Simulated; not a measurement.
# TiPd, mode at q = (0, -0.5, -0.5) of 84.8i cm⁻¹, pattern of space group no. 65: energy from the parent against largest atomic shift, fitted and tested on a withheld row

System: TiPd, mode at q = (0, -0.5, -0.5) of 84.8i cm⁻¹, pattern of space group no. 65, 2 Ti and 2 Pd in the cell. Cell as run: a = 3.132, b = 4.429, c = 4.429 Å, angles 90.0, 90.0, 90.0°, 4 atoms. From the study “What TiPd (Pm-3m) distorts into”.

Method: DFT PBEsol, scalar-relativistic, plane waves, PAW; PAW set soft_1. Settings shared by all rows: cutoff 420 eV, Methfessel-Paxton occupations, smearing width 0.2 eV. Each path keeps the symmetry of its pattern, so a lower phase may lie along a pattern not tried. A phonon run warned that its eigensolver left some bands unconverged in a pass.

Computed values, one withheld:

```
largest atomic shift (Å)  energy from the parent (meV/atom)
                       0                               0.00
                    0.04                              -1.24
                    0.08                              -4.44
                    0.14                              -9.63
                    0.22                                  ?
                    0.32                              53.33
```

Q: Choose a law, fit it, and give the withheld energy from the parent (largest atomic shift = 0.22 Å).

**Law.** Measured from the parent, where it is zero, the energy is expanded in even powers of the amplitude, as for a mode whose two signs are alike. In symbols, E = c2 u² + c4 u⁴ + c6 u⁶, with energy from the parent in meV/atom.

**Fit.** Least squares on 4 rows gives c2 = -796.575, c4 = 16216 and c6 = -32724.2.

```
largest atomic shift (Å)  computed     fit  computed − fit
                    0.04     -1.24  -1.233          -0.007
                    0.08     -4.44  -4.442           0.002
                    0.14     -9.63  -9.630           0.000
                    0.32     53.33  53.330           0.000
```

The quadratic term is negative, so the parent is unstable along this mode; the fit's minimum lies at u = 0.163 Å, 10.3 meV/atom down.

**Prediction.** At largest atomic shift = 0.22 Å the law predicts -4.278 meV/atom. The computed value is -5.08 meV/atom, 0.802 below the prediction. The row lies between fitted rows, so this is an interpolation.

So the prediction fails: the law follows the fitted rows but not this one.

Wall times in the study that this comes from, which may hold more runs than are used here (PBEsol, TiPd, cutoff 420 eV), all on 4 threads of Arm Neoverse V1, shared host:

| run | atoms | k-mesh | q-mesh | runs | wall time |
| --- | --- | --- | --- | --- | --- |
| SCF | 2 | 6×6×6 | – | 1 | 0.55 s |
| cell relaxation | 2 | 14×14×14 | – | 1 | 7.5 s |
| cell relaxation | 2 | 16×16×16 | – | 1 | 6.2 s |
| DFPT phonons | 2 | 16×16×16 | – | 1 | 23 s |
| DFPT phonons | 2 | 16×16×16 | 4×4×4 | 3 | 11 min each |
| SCF | 2 | 16×16×16 | – | 2 | 2.1 to 2.4 s each |
| SCF | 8 | 10×10×10 | – | 6 | 21 to 25 s each |
| cell relaxation | 8 | 10×10×10 | – | 1 | 2.4 min |
| cell relaxation | 8 | 9×9×9 | – | 1 | 77 s |
| DFPT phonons | 8 | 9×9×9 | – | 1 | 25 min |
| SCF | 4 | 14×10×10 | – | 12 | 7.2 to 13 s each |
| cell relaxation | 4 | 14×10×10 | – | 1 | 1.9 min |
| cell relaxation | 4 | 10×16×10 | – | 1 | 29 s |
| DFPT phonons | 4 | 10×16×10 | – | 1 | 2.4 min |

[Logs are printed without paths, hosts, clocks, repeated set-up lines and the standing remarks that a program may print on its own settings, such as how far it seeks lower states.]

[Hosts, paths, dates, database ids (printed as entryN), source tags and the programs' standing remarks are cut or masked in the printed files.]
